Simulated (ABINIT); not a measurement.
Planning a run of ABINIT 10.8.3 on GaP (P6_3mc). The input:

```
acell 3*1.0 Angstrom
rprim 
  3.841718884622 -0.000000000005 0.000000000000
  -1.920859442307 3.327026148284 0.000000000000
  0.000000000000 0.000000000000 6.332932730000
ntypat 2
znucl 31 15
natom 4
typat 1 1 2 2
xred 
  0.666666666667 0.333333333333 0.500054490000
  0.333333333333 0.666666666667 0.000054490000
  0.666666666667 0.333333333333 0.873945510000
  0.333333333333 0.666666666667 0.373945510000
pp_dirpath "pseudos"
pseudos "Ga.upf, P.upf"
ecut 45
ngkpt 3 3 2
nshiftk 1
shiftk 0 0 0
kptopt 1
chksymbreak 0
iscf -2
irdden 1
istwfk *1
nband 136
nbdbuf 12
tolwfr 1e-09
nstep 60
prtvol 0
indata_prefix "in"
outdata_prefix "out"
tmpdata_prefix "tmp"
```

```sh
OMP_NUM_THREADS=1 mpirun -n 4 abinit run.abi > log
```

Question: Estimate wall time and host memory on 4 MPI ranks of Intel Xeon 6975P-C (Granite Rapids), shared host.

It took 2.2 min; on shared hardware allow 66 s to 4.4 min. Peak host memory was 0.45 GiB.

[Paths, hosts, dates, memory and timing lines, banners, echoed tables and standing remarks are left out of the program output.]

[Logs are printed without paths, hosts, clocks, repeated set-up lines and the standing remarks that a program may print on its own settings, such as how far it seeks lower states.]

[Runs of the session that timed out or met a known fault of the program may be left out.]

[Hosts, paths, dates, database ids (printed as entryN), source tags and the programs' standing remarks are cut or masked in the printed files.]

[G0W0 gaps are taken among the corrected bands and points alone; a level outside them can change the order at an edge.]

[Where the unnamed code stands beside ABINIT at settings called matched, ABINIT's density can come from a denser mesh and the files from another edition; pairs whose starting gaps differed by over 0.03 eV were left out, so agreement reads better than it is.]
